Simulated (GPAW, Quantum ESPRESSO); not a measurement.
# Core-hole calculation of the Ti K edge in TiAg (P4/mmm), part 5 of 5

Aim: the Ti K edge of TiAg (P4/mmm) by two routes, a Lanczos recursion (XSpectra) and a sum over empty bands (GPAW), to see which features are robust.

Quantum ESPRESSO 7.5 and GPAW 26.7.0; core-hole supercells, plane-wave PAW LDA.

So far. Step 11 (The field without a hole (GPAW)): The mesh shows no gap, so the system is treated as a metal and the core electron is put at the Fermi level (neutral cell). Step 12 (Spectrum without a core hole, Ti atom 2 (GPAW)): Main maxima below 30 eV (height): 0.4 eV (0.80), 2.1 eV (0.67), 4.2 eV (0.64), 12.2 eV (1.54) and 18.5 eV (1.44). 

### Step 14. Spectrum with XCH, Ti atom 2 (GPAW)

Level of this step: X-ray absorption from dipole matrix elements to empty bands, plane-wave PAW LDA (GPAW).

The holes are 5.8 Å apart. The excited electron is kept in the cell, where it fills the lowest empty states and screens the hole. After the field has converged, empty bands are computed with the density fixed and the dipole matrix elements are summed.

Contents of xas.py:

```python
import numpy as np
from ase import Atoms
from ase.parallel import parprint, paropen
from gpaw import GPAW, PW, FermiDirac, Mixer, MixerDif, setup_paths
from gpaw.test import gen
setup_paths.insert(0, '.')
gen('Ti', name='fch1s', xcname='LDA', corehole=(1, 0, 1), write_xml=True)
from gpaw.mpi import world
world.barrier()

atoms = Atoms('Ag4Ti4',
    cell=[[2.902, 2.902, 4.077],
     [-2.902, 2.902, -4.077],
     [-2.902, 2.902, 4.077]],
    scaled_positions=[[0, 0, 0],
     [0.5, 0.5, 0],
     [0, 0.5, 0.5],
     [0.5, 0, 0.5],
     [0.5, 0, 0],
     [0, 0.5, 0],
     [0.5, 0.5, 0.5],
     [0, 0, 0.5]],
    pbc=True)
atoms.calc = calc = GPAW(legacy_gpaw=True, mode=PW(500), xc='LDA', setups={4: 'fch1s'},
    kpts={'size': (6, 6, 6), 'gamma': True}, occupations=FermiDirac(0.1),
    charge=-1, mixer=Mixer(0.1, 5, 50), maxiter=150,
    convergence={'density': 0.0001}, txt='scf.txt')
energy = atoms.get_potential_energy() + calc.get_reference_energy()
ef = calc.get_fermi_level()
out = dict(energy=energy, fermi=ef, forces=atoms.get_forces().tolist())
parprint(f'all-electron energy {energy:.4f} eV, Fermi level {ef:.4f} eV')
ev = np.array([[calc.get_eigenvalues(k, s) for k in range(len(calc.get_ibz_k_points()))] for s in range(calc.get_number_of_spins())])
out['homo'], out['lumo'], out['counts'] = ev[ev < ef].max(), ev[ev > ef].min(), sorted(set((ev < ef).sum((0, 2)).tolist()))
out['filled'] = (ev[:, 0] < ef).sum(1).tolist()

from ase.units import Ha
from gpaw.xas import dipole_matrix_elements
nb = int(calc.get_number_of_electrons() / 2) + 105
top, nb = nb, nb + 8 + nb // 12
nscf = calc.fixed_density(kpts={'size': (8, 8, 8), 'gamma': True}, nbands=nb,
    convergence={'bands': top, 'eigenstates': 1e-5}, maxiter=60, txt='nscf.txt')
cell = atoms.cell.array
ops = [cell.T @ U.T @ np.linalg.inv(cell.T) for U in nscf.wfs.kd.symmetry.op_scc]
E = np.arange(-6, 34, 0.1)
fwhm = np.interp(E, [4, 25], [0.94, 3.5])
Y, X, zero, highest = 0, 0, 1e9, 1e9
for spin in range(nscf.get_number_of_spins()):
    wfs = nscf.wfs
    A = dipole_matrix_elements(wfs.setups[4])
    eps = np.zeros((wfs.kd.nibzkpts, nb))
    d = np.zeros((3, A.shape[1], wfs.kd.nibzkpts, nb), complex)
    for kpt in wfs.kpt_u:
        if kpt.s == spin and 4 in kpt.P_ani:
            eps[kpt.k] = kpt.eps_n * Ha
            d[:, :, kpt.k] = (kpt.weight * wfs.nspins / 2) ** 0.5 * np.inner(A, kpt.P_ani[4])
    world.sum(eps)
    world.sum(d)
    T = np.einsum('amkn,bmkn->abkn', d, d.conj()).real
    T = sum(np.einsum('ai,ijkn,bj->abkn', R, T, R) for R in ops) / len(ops)
    empty = eps > ef
    zero, highest = min(zero, eps[empty].min()), min(highest, eps[:, top - 1].min())
    lines = [(eps, T, empty)] if spin == 0 else lines + [(eps, T, empty)]
for eps, T, empty in lines:
    f = np.einsum('aakn->akn', T).reshape(3, -1)
    x = eps.ravel() - zero
    w = np.interp(x, E, fwhm) / 2.35482
    g = np.exp(-0.5 * ((E[:, None] - x) / w) ** 2) / (w * (2 * np.pi) ** 0.5)
    Y = Y + (f * empty.ravel()) @ g.T
    X = X + (f * ~empty.ravel()) @ g.T
out.update(E=E.round(2).tolist(), xas=Y.tolist(), xes=X.tolist(), zero=zero, valid=highest - zero, nk=len(eps), nb=nb)
for i in range(0, len(E), 10):
    parprint(f'{E[i]:7.2f}', *(f'{v:10.3e}' for v in Y[:, i]))
import json
with paropen('out.json', 'w') as f:
    json.dump(out, f)
```

Command:

```sh
$ OMP_NUM_THREADS=1 mpirun -n 4 gpaw python xas.py
```

Numbers of over 12 decimals in the logs are rounded to 6 here.

Output:

```text
Input parameters:
  charge: -1
  convergence: {density: 0.0001}
  kpts: {gamma: True,
         size: (6, 6, 6)}
  maxiter: 150
  mixer: {backend: pulay,
          beta: 0.1,
          method: separate,
          nmaxold: 5,
          weight: 50}
  mode: {ecut: 500.0,
         name: pw}
  occupations: {fixmagmom: False,
                name: fermi-dirac,
                width: 0.1}
  setups: {4: fch1s}

Initialize ...

[... PAW data sets ...]

Reference energy: -665571.585909  # eV

Spin-paired calculation

[... convergence settings ...]
Symmetries present (total): 4
  [... symmetry matrices ...]

216 k-points: 6 x 6 x 6 Monkhorst-Pack grid + [1/12,1/12,1/12]
68 k-points in the irreducible part of the Brillouin zone
       k-points in crystal coordinates                weights
   0:     0.00000000    0.00000000    0.00000000          1/216
   1:     0.00000000    0.16666667   -0.16666667          2/216
   2:     0.00000000    0.16666667    0.00000000          4/216
   3:     0.00000000    0.16666667    0.16666667          2/216
   4:     0.00000000    0.33333333   -0.33333333          2/216
   5:     0.00000000    0.33333333   -0.16666667          4/216
   6:     0.00000000    0.33333333    0.00000000          4/216
   7:     0.00000000    0.33333333    0.16666667          4/216
   8:     0.00000000    0.33333333    0.33333333          2/216
   9:     0.00000000    0.50000000    0.00000000          2/216
          ...
  67:     0.50000000    0.50000000    0.50000000          1/216

Wave functions: Plane wave expansion
  Cutoff energy: 500.000 eV
  Number of coefficients (min, max): 3460, 3507
  Pulay-stress correction: 0.000000 eV/Ang^3 (de/decut=0.000000)
  Using FFTW library
  Wavefunction extrapolation:
    Improved wavefunction reuse through dual PAW basis

Occupation numbers: Fermi-Dirac:
  width: 0.1000  # eV

Eigensolver
   Davidson(niter=2)

Densities:
  Coarse grid: 30*30*30 grid
  Fine grid: 60*60*60 grid
  Total Charge: 0.000000

Density mixing:
  Method: separate
  Backend: pulay
  Linear mixing parameter: 0.1
  old densities: 5
  Width of damping distribution: 1.1
  Damping of long wavelength oscillations: 50

[... Hamiltonian set-up ...]
Number of atoms: 8
Number of atomic orbitals: 100
Number of bands in calculation: 75
Number of valence electrons: 117
Bands to converge: occupied

... initialized

Initializing position-dependent things.

Density initialized from atomic densities
Creating initial wave functions:
  75 bands from LCAO basis set

                Ag

             Ti

            Ti     Ti
         Ag     Ag

               Ag

            Ti

Atomic positions and initial magnetic moments

Positions:
   0 Ag     0.000000    0.000000    0.000000    ( 0.0000,  0.0000,  0.0000)
   1 Ag     0.000000    2.902000    0.000000    ( 0.0000,  0.0000,  0.0000)
   2 Ag    -2.902000    2.902000    0.000000    ( 0.0000,  0.0000,  0.0000)
   3 Ag     0.000000    2.902000    4.077000    ( 0.0000,  0.0000,  0.0000)
   4 Ti     1.451000    1.451000    2.038500    ( 0.0000,  0.0000,  0.0000)
   5 Ti    -1.451000    1.451000   -2.038500    ( 0.0000,  0.0000,  0.0000)
   6 Ti    -1.451000    4.353000    2.038500    ( 0.0000,  0.0000,  0.0000)
   7 Ti    -1.451000    1.451000    2.038500    ( 0.0000,  0.0000,  0.0000)

Unit cell:
           periodic     x           y           z      points  spacing
  1. axis:    yes    2.902000    2.902000    4.077000    30     0.1368
  2. axis:    yes   -2.902000    2.902000   -4.077000    30     0.1576
  3. axis:    yes   -2.902000    2.902000    4.077000    30     0.1576

  Lengths:   5.784906   5.784906   5.784906
  Angles:   89.621145  60.218491 119.781509

Effective grid spacing dv^(1/3) = 0.1720

iter:   1   -99.596967
iter:   2   -67.149640   -0.55  -1.14
iter:   3   -60.019225   -1.38  -1.28
iter:   4   -58.864987   -1.40  -1.43
iter:   5   -57.773059   -1.49  -1.49
iter:   6   -57.696797   -2.02  -1.82
iter:   7   -57.940041   -2.34  -1.81
iter:   8   -57.543890   -2.30  -1.78
iter:   9   -57.501021   -2.72  -2.19
iter:  10   -57.485426c  -3.32  -2.52
iter:  11   -57.486025c  -4.55  -2.83
iter:  12   -57.485376c  -4.79  -2.79
iter:  13   -57.484849c  -4.59  -2.84
iter:  14   -57.483476c  -4.20  -2.89
iter:  15   -57.483470c  -4.87  -3.29
iter:  16   -57.483549c  -5.31  -3.33
iter:  17   -57.483335c  -5.93  -3.37
iter:  18   -57.483152c  -5.95  -3.47
iter:  19   -57.483155c  -6.50  -3.86
iter:  20   -57.483153c  -6.45  -4.09c
iter:  21   -57.483170c  -6.90  -4.15c
iter:  22   -57.483167c  -7.51c -4.34c

Converged after 22 iterations.

Dipole moment: (-0.000000, -0.000000, -0.000000) |e|*Ang

Energy contributions relative to reference atoms: (reference = -665571.585909)

Kinetic:        -10.376295
Potential:       +1.548922
External:        +0.000000
XC:             -48.668398
Entropy (-ST):   -0.404483
Local:           +0.214845
SIC:             +0.000000
--------------------------
Free energy:    -57.685408
Extrapolated:   -57.483167

Showing only first 2 kpts
 Kpt  Band  Eigenvalues  Occupancy
  0    56      7.80923    1.91210
  0    57      7.96106    1.65311
  0    58      8.25246    0.41090
  0    59      8.25246    0.41090

  1    56      7.89919    1.79689
  1    57      8.06865    1.23808
  1    58      8.09842    1.09360
[...]
Fermi level: 8.11720

No gap
No difference between direct/indirect transitions

Forces in eV/Ang:
  0 Ag   -0.00000   -0.00000    0.00000
  1 Ag   -0.00000    0.00000   -0.00000
  2 Ag    0.00000    0.00000    0.00000
  3 Ag    0.00000   -0.00000   -0.00000
  4 Ti    0.00000    0.00000    0.00000
  5 Ti    0.00000   -0.00000   -0.00000
  6 Ti    0.00000    0.00000    0.00000
  7 Ti   -0.00000    0.00000   -0.00000
Scalar-relativistic atomic LDA calculation for Ti (Titanium, Z=22)
Core hole in 1s state (1s occupation: 1.0)
600 radial gridpoints.
|------------------------------------------------|
|------------------------------------------------|
[... the atom generator's iteration count ...]

Energy contributions:
-------------------------
Kinetic:     +672.671614
XC:           -34.028348
Potential:  -1307.172598
-------------------------
Total:       -668.529332

state      eigenvalue         ekin         rmax
-----------------------------------------------
1s^1.0 :  -187.828620   240.500426        0.045
2s^2.0 :   -22.002726    43.832967        0.262
2p^6.0 :   -18.989232    43.629197        0.209
3s^2.0 :    -2.983269     9.467322        0.829
3p^6.0 :    -2.108060     8.391345        0.840
3d^2.0 :    -0.666650     5.344221        0.850
4s^2.0 :    -0.460559     1.379460        2.509
4p^0.0 :    -0.300118     0.992184        2.957
-----------------------------------------------
(units: Bohr and Hartree)

Generating PAW setup
Kinetic energy of the core from tauc = 593.006444694578
Cutoffs:
rc(s)=2.400
rc(p)=2.000
rc(d)=2.000
rc(vbar)=1.800
rc(comp)=2.300
rc(nct)=2.400

Kinetic energy of the core states: 589.941539
Charge: 1.0
Core electrons: 9.0
Valence electrons: 12.0
Pseudo-core charge: 0.000000
Shape function alpha=1.890
Pseudo-electron charge 5.350237
state    eigenvalue         norm
--------------------------------
3s(2) :    -2.983269     0.223229
4s(2) :    -0.460559     1.020774
3p(6) :    -2.108060     0.336604
4p(0) :    -0.300118     0.967107
3d(2) :    -0.666650     0.421304
*d    :     0.333350
--------------------------------

Diagonalizing with gridspacing h=0.050

state   all-electron     PAW
-------------------------------
3s:      -2.983269    -2.983558
3p:      -2.108060    -2.108705
3d:      -0.666650    -0.667242
*f:                   -0.026873
-------------------------------
all-electron energy -665629.0691 eV, Fermi level 8.1172 eV
[...]
31.00  4.173e-07  4.173e-07  3.912e-07
  32.00  4.460e-07  4.460e-07  4.302e-07
  33.00  4.797e-07  4.797e-07  4.798e-07
```

The Ti K spectrum, Ti atom 2, excited-electron core hole (neutral cell) (energy from the lowest empty level; intensity scaled to a mean of 1 over the first 20 eV; polarised curves are means over the symmetry-equivalent atoms):

| E (eV) | isotropic | ε ⊥ c | ε ∥ c |
| --- | --- | --- | --- |
| -2.0 | 0.00 | 0.00 | 0.00 |
| -1.5 | 0.00 | 0.00 | 0.00 |
| -1.0 | 0.01 | 0.01 | 0.00 |
| -0.5 | 0.12 | 0.16 | 0.05 |
| 0.0 | 0.51 | 0.66 | 0.21 |
| 0.5 | 0.65 | 0.83 | 0.28 |
| 1.0 | 0.47 | 0.62 | 0.19 |
| 1.5 | 0.50 | 0.67 | 0.16 |
| 2.0 | 0.57 | 0.73 | 0.26 |
| 2.5 | 0.59 | 0.63 | 0.50 |
| 3.0 | 0.59 | 0.51 | 0.75 |
| 3.5 | 0.64 | 0.51 | 0.92 |
| 4.0 | 0.68 | 0.56 | 0.92 |
| 4.5 | 0.62 | 0.54 | 0.78 |
| 5.0 | 0.53 | 0.47 | 0.64 |
| 5.5 | 0.47 | 0.44 | 0.53 |
| 6.0 | 0.51 | 0.49 | 0.54 |
| 6.5 | 0.58 | 0.57 | 0.59 |
| 7.0 | 0.67 | 0.66 | 0.67 |
| 7.5 | 0.76 | 0.75 | 0.79 |
| 8.0 | 0.87 | 0.84 | 0.94 |
| 8.5 | 0.99 | 0.94 | 1.08 |
| 9.0 | 1.10 | 1.06 | 1.19 |
| 9.5 | 1.20 | 1.17 | 1.26 |
| 10.0 | 1.28 | 1.27 | 1.30 |
| 10.5 | 1.36 | 1.37 | 1.33 |
| 11.0 | 1.43 | 1.45 | 1.41 |
| 11.5 | 1.51 | 1.50 | 1.54 |
| 12.0 | 1.56 | 1.51 | 1.66 |
| 12.5 | 1.57 | 1.51 | 1.69 |
| 13.0 | 1.52 | 1.47 | 1.62 |
| 13.5 | 1.44 | 1.41 | 1.50 |
| 14.0 | 1.32 | 1.31 | 1.35 |
| 14.5 | 1.20 | 1.20 | 1.20 |
| 15.0 | 1.09 | 1.10 | 1.07 |
| 15.5 | 1.01 | 1.03 | 0.99 |
| 16.0 | 1.00 | 1.01 | 0.97 |
| 16.5 | 1.05 | 1.06 | 1.04 |
| 17.0 | 1.16 | 1.16 | 1.17 |
| 17.5 | 1.29 | 1.27 | 1.32 |
| 18.0 | 1.38 | 1.35 | 1.43 |
| 18.5 | 1.40 | 1.37 | 1.46 |
| 19.0 | 1.34 | 1.31 | 1.39 |
| 19.5 | 1.22 | 1.19 | 1.26 |
| 20.0 | 1.08 | 1.06 | 1.12 |
| 20.5 | 0.97 | 0.95 | 0.99 |
| 21.0 | 0.90 | 0.89 | 0.91 |
| 21.5 | 0.87 | 0.88 | 0.86 |
| 22.0 | 0.87 | 0.89 | 0.84 |
| 22.5 | 0.88 | 0.90 | 0.83 |
| 23.0 | 0.87 | 0.90 | 0.81 |
| 23.5 | 0.85 | 0.88 | 0.79 |
| 24.0 | 0.81 | 0.84 | 0.77 |
| 24.5 | 0.78 | 0.80 | 0.74 |
| 25.0 | 0.76 | 0.77 | 0.73 |
| 25.5 | 0.74 | 0.75 | 0.72 |
| 26.0 | 0.74 | 0.74 | 0.72 |
| 26.5 | 0.74 | 0.74 | 0.73 |
| 27.0 | 0.74 | 0.74 | 0.73 |
| 27.5 | 0.73 | 0.73 | 0.73 |
| 28.0 | 0.73 | 0.73 | 0.73 |
| 28.5 | 0.73 | 0.73 | 0.73 |
| 29.0 | 0.74 | 0.74 | 0.73 |
| 29.5 | 0.75 | 0.76 | 0.73 |
| 30.0 | 0.77 | 0.79 | 0.74 |
| 30.5 | 0.80 | 0.82 | 0.77 |
| 31.0 | 0.83 | 0.85 | 0.79 |
| 31.5 | 0.86 | 0.88 | 0.83 |
| 32.0 | 0.89 | 0.91 | 0.87 |

Main maxima below 30 eV (height): 0.4 eV (0.66), 3.9 eV (0.68), 12.3 eV (1.57) and 18.4 eV (1.40). 

The total-energy difference is 4969.78 eV. With the free-atom term of -22.68 eV for this edge, the photon energy is 4947.10 eV.

### Step 15. The two programs side by side

The line shapes differ (Lorentzian half width 0.47 eV up to 4 eV, rising linearly to 1.75 eV at 25 eV (not a setting of the program: the run's 0.47 eV curve was folded afterwards with a further Lorentzian above 4 eV), against Gaussian full width 0.94 eV up to 4 eV, rising linearly to 3.5 eV at 25 eV), so both get a further Gaussian of 1.5 eV full width before they are compared; the Lorentzian tails remain.

| E (eV) | XSpectra | GPAW |
| --- | --- | --- |
| -2.00 | 0.08 | 0.00 |
| -1.25 | 0.12 | 0.05 |
| -0.50 | 0.22 | 0.23 |
| 0.25 | 0.34 | 0.46 |
| 1.00 | 0.40 | 0.53 |
| 1.75 | 0.45 | 0.54 |
| 2.50 | 0.50 | 0.58 |
| 3.25 | 0.54 | 0.62 |
| 4.00 | 0.58 | 0.63 |
| 4.75 | 0.57 | 0.58 |
| 5.50 | 0.57 | 0.53 |
| 6.25 | 0.62 | 0.56 |
| 7.00 | 0.71 | 0.68 |
| 7.75 | 0.83 | 0.82 |
| 8.50 | 0.96 | 0.99 |
| 9.25 | 1.09 | 1.14 |
| 10.00 | 1.20 | 1.28 |
| 10.75 | 1.30 | 1.39 |
| 11.50 | 1.39 | 1.49 |
| 12.25 | 1.44 | 1.53 |
| 13.00 | 1.44 | 1.49 |
| 13.75 | 1.39 | 1.37 |
| 14.50 | 1.32 | 1.21 |
| 15.25 | 1.25 | 1.08 |
| 16.00 | 1.22 | 1.05 |
| 16.75 | 1.25 | 1.13 |
| 17.50 | 1.33 | 1.26 |
| 18.25 | 1.41 | 1.34 |
| 19.00 | 1.42 | 1.29 |
| 19.75 | 1.34 | 1.15 |
| 20.50 | 1.24 | 1.00 |
| 21.25 | 1.17 | 0.91 |
| 22.00 | 1.13 | 0.88 |
| 22.75 | 1.10 | 0.87 |
| 23.50 | 1.06 | 0.84 |
| 24.25 | 1.02 | 0.80 |
| 25.00 | 0.98 | 0.76 |
| 25.75 | 0.95 | 0.74 |
| 26.50 | 0.94 | 0.74 |
| 27.25 | 0.95 | 0.73 |
| 28.00 | 0.96 | 0.73 |
| 28.75 | 0.97 | 0.74 |
| 29.50 | 0.99 | 0.76 |
| 30.25 | 1.02 | 0.79 |
| 31.00 | 1.06 | 0.83 |
| 31.75 | 1.10 | 0.88 |

|  | XSpectra | GPAW |
| --- | --- | --- |
| k mesh of the spectrum | 6×6×6 | 8×8×8 |
| cutoff (eV) | 612 | 500 |
| highest intensity below 24 eV after the common broadening, eV (height) | 12.6 (1.45) | 12.3 (1.53) |
| zero, corrected photon energy (eV) | 4948.3 | 4947.1 |
| core time, hole field and spectrum | 21 min | – |

### Step 16. What the core hole does

XSpectra's curves. Both curves are counted from their own zero, so only the shift of weight within the empty states shows.

| E (eV) | no hole | XCH |
| --- | --- | --- |
| -2.0 | 0.05 | 0.05 |
| -1.0 | 0.10 | 0.08 |
| 0.0 | 0.41 | 0.30 |
| 1.0 | 0.41 | 0.35 |
| 2.0 | 0.49 | 0.43 |
| 3.0 | 0.48 | 0.46 |
| 4.0 | 0.48 | 0.54 |
| 5.0 | 0.47 | 0.50 |
| 6.0 | 0.51 | 0.46 |
| 7.0 | 0.63 | 0.64 |
| 8.0 | 0.79 | 0.76 |
| 9.0 | 0.95 | 1.04 |
| 10.0 | 1.12 | 1.14 |
| 11.0 | 1.35 | 1.35 |
| 12.0 | 1.40 | 1.57 |
| 13.0 | 1.60 | 1.54 |
| 14.0 | 1.50 | 1.38 |
| 15.0 | 1.30 | 1.27 |
| 16.0 | 1.03 | 1.05 |
| 17.0 | 1.16 | 1.17 |
| 18.0 | 1.45 | 1.58 |
| 19.0 | 1.91 | 1.77 |
| 20.0 | 1.32 | 1.39 |
| 21.0 | 1.19 | 1.00 |
| 22.0 | 1.08 | 1.25 |
| 23.0 | 1.25 | 1.21 |
| 24.0 | 1.11 | 1.04 |
| 25.0 | 1.06 | 1.00 |
| 26.0 | 0.82 | 0.91 |
| 27.0 | 0.83 | 0.90 |
| 28.0 | 1.07 | 1.07 |
| 29.0 | 1.02 | 0.95 |
| 30.0 | 0.83 | 0.92 |
| 31.0 | 1.07 | 1.07 |
| 32.0 | 1.12 | 1.29 |

With each curve scaled to its own mean, the area from −2 to 6 eV with the hole is 2.9 against 3.1, and the centre of weight from −1 to 20 eV moves by +0.1 eV (first and strongest maxima below 20 eV: 0.3 eV (0.53), 4.6 eV (0.55), 12.9 eV (1.60), 13.8 eV (1.53) and 19.1 eV (1.93) without the hole, 3.9 eV (0.54), 12.3 eV (1.61), 13.3 eV (1.59) and 18.5 eV (1.96) with it), a small effect on these measures.

### Step 17. Outcome

```json
{"absorber and edge": "Ti K, atom 2 of the ground-state input (counted from 1)", "surroundings": "8 Ag at 2.89 Å and 4 Ti at 2.90 Å (cuboctahedral, site symmetry 4/mmm)", "highest intensity below 24 eV (XSpectra, narrow line)": "18.5 eV above the zero, height 1.96", "photon energy of the zero, with the added terms": "4948.3 eV (raw 4971.0 eV; LDA puts this hole about 13 eV below PBE, itself good to a few eV)"}
```

In words: The two programs agree closely: 7 % r.m.s. remains over the first 14 eV after a relative shift of 0.2 eV, and their photon-energy zeros differ by 1.2 eV. In XSpectra the Ti K edge of atom 2, with 8 Ag at 2.89 Å and 4 Ti at 2.90 Å (cuboctahedral, site symmetry 4/mmm), has its highest intensity of the first 24 eV at 18.5 eV above the zero, near 4967 eV in photon energy (LDA puts this hole about 13 eV below PBE, itself good to a few eV), 2.0 times the mean level of the first 20 eV (Lorentzian half width 0.47 eV). In XSpectra: With each curve scaled to its own mean, the area from −2 to 6 eV with the hole is 2.9 against 3.1, and the centre of weight from −1 to 20 eV moves by +0.1 eV (first and strongest maxima below 20 eV: 0.3 eV (0.53), 4.6 eV (0.55), 12.9 eV (1.60), 13.8 eV (1.53) and 19.1 eV (1.93) without the hole, 3.9 eV (0.54), 12.3 eV (1.61), 13.3 eV (1.59) and 18.5 eV (1.96) with it), a small effect on these measures. In GPAW: With each curve scaled to its own mean, the area from −2 to 6 eV with the hole is 3.6 against 3.8, and the centre of weight from −1 to 20 eV moves by +0.0 eV (first and strongest maxima below 20 eV: 0.4 eV (0.80), 2.1 eV (0.67), 12.2 eV (1.54) and 18.5 eV (1.44) without the hole, 0.4 eV (0.66), 3.9 eV (0.68), 12.3 eV (1.57) and 18.4 eV (1.40) with it), a small effect on these measures. The quadrupole part peaks at 1.4 eV with 2.0 % of the dipole spectrum's mean level. In XSpectra, at the Ti K edge of atom 2 polarisation matters most near 1.6 eV, where the curves differ by 0.3 on this scale. 3 further runs of this session are left out of this account as redundant. Quadrupole 1s→3d transitions, which feed the pre-edge, are not in the dipole spectrum. The holes are only 5.8 Å apart, so the shape is probably not converged with cell size; no larger cell was run here. Lifetime broadening is put in by hand, and intensities beyond about 20 eV depend on it and on the partial waves. The structure is a published determination, not relaxed.

[Banner, clock and machine lines of the logs are left out without a mark of their own.]

[Logs are printed without paths, hosts, clocks, repeated set-up lines and the standing remarks that a program may print on its own settings, such as how far it seeks lower states.]

[Hosts, paths, dates, database ids (printed as entryN), source tags and the programs' standing remarks are cut or masked in the printed files.]

[Lists of maxima count a maximum above −3 eV only where it reaches 4 % of the highest in the window and stands out from its surroundings by 2 % of it (1.5 % where it reaches 55 %); shoulders and weaker maxima are passed over, and of the rest the first, up to two pre-edge ones and the few strongest are named.]
